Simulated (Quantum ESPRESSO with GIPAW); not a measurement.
# Polymorphs of KRb2ScF6 and their 19F parameters

All values are calculated: GIPAW with PBEsol, plane-wave PAW files from pslibrary 1.0.0 recipes, without spin-orbit coupling and without the macroscopic shape term, which differs by a few ppm between crystals (Quantum ESPRESSO with GIPAW, a patched development version). 

The cells are database entries; some may be high-pressure or high-temperature forms.

2 structures of KRb2ScF6 from crystal databases, some of which may be hypothetical or stable only far from ambient conditions:

```csv
form,space group,atoms in the primitive cell,its edges (Å),geometry,F sites
A,I4/m,10,"6.37, 6.37, 6.37",atoms relaxed,bound to ScKRb4 (2 atoms); bound to ScKRb4 (4 atoms)
B,Fm-3m,10,"6.38, 6.38, 6.38",atoms relaxed,bound to ScKRb4 (6 atoms)
```

One of them gives these 19F lines:

```csv
σ_iso (ppm),relative area,span (ppm)
162.4,1,269.5
158.0,2,239.7
```

Simulated spectrum: 19F MAS at 25 kHz, 9.4 T (376.7 MHz), lines broadened by 2 ppm; the axis counts ppm from the isotropic position of the most shielded site, as −Δσ; rigid lattice, with dipolar and J couplings left out. Its lines over 1.5 % of the strongest:

```csv
offset (ppm),area
137.1,0.07
132.7,0.05
70.7,0.66
66.4,0.38
4.3,1.00
0.0,0.40
-62.0,0.31
-66.4,0.15
-128.4,0.20
-132.7,0.13
-194.7,0.03
-199.1,0.03
```

Q: Which of the structures gives this set of lines?

Form A (I4/m). The calculated lines of all forms:

```csv
form,σ_iso (ppm),relative area,span (ppm)
A,162.4,1,269.5
A,158.0,2,239.7
B,165.0,1,264.2
```

What tells it apart: from B, the number of sites (2 against 1).

Measured cost of this study's runs, whether or not they are used above (PBEsol, KRb2ScF6, 10 atoms, k-mesh 3×3×3, cutoff 60 Ry), all on 4 MPI ranks of Arm Neoverse V2, shared host:

| program | run | runs | wall time |
| --- | --- | --- | --- |
| Quantum ESPRESSO's pw.x | SCF | 2 | 34 to 41 s each |
| Quantum ESPRESSO's gipaw.x | NMR shieldings | 2 | 3.7 to 6.5 min each |

Each time is that of one step. Some steps read the files of earlier runs, which need not all be listed here.

[Logs are printed without paths, hosts, clocks, repeated set-up lines and the standing remarks that a program may print on its own settings, such as how far it seeks lower states.]

[Hosts, paths, dates, database ids (printed as entryN), source tags and the programs' standing remarks are cut or masked in the printed files.]

[This study's Quantum ESPRESSO runs used a patched development version (8.0dev).]
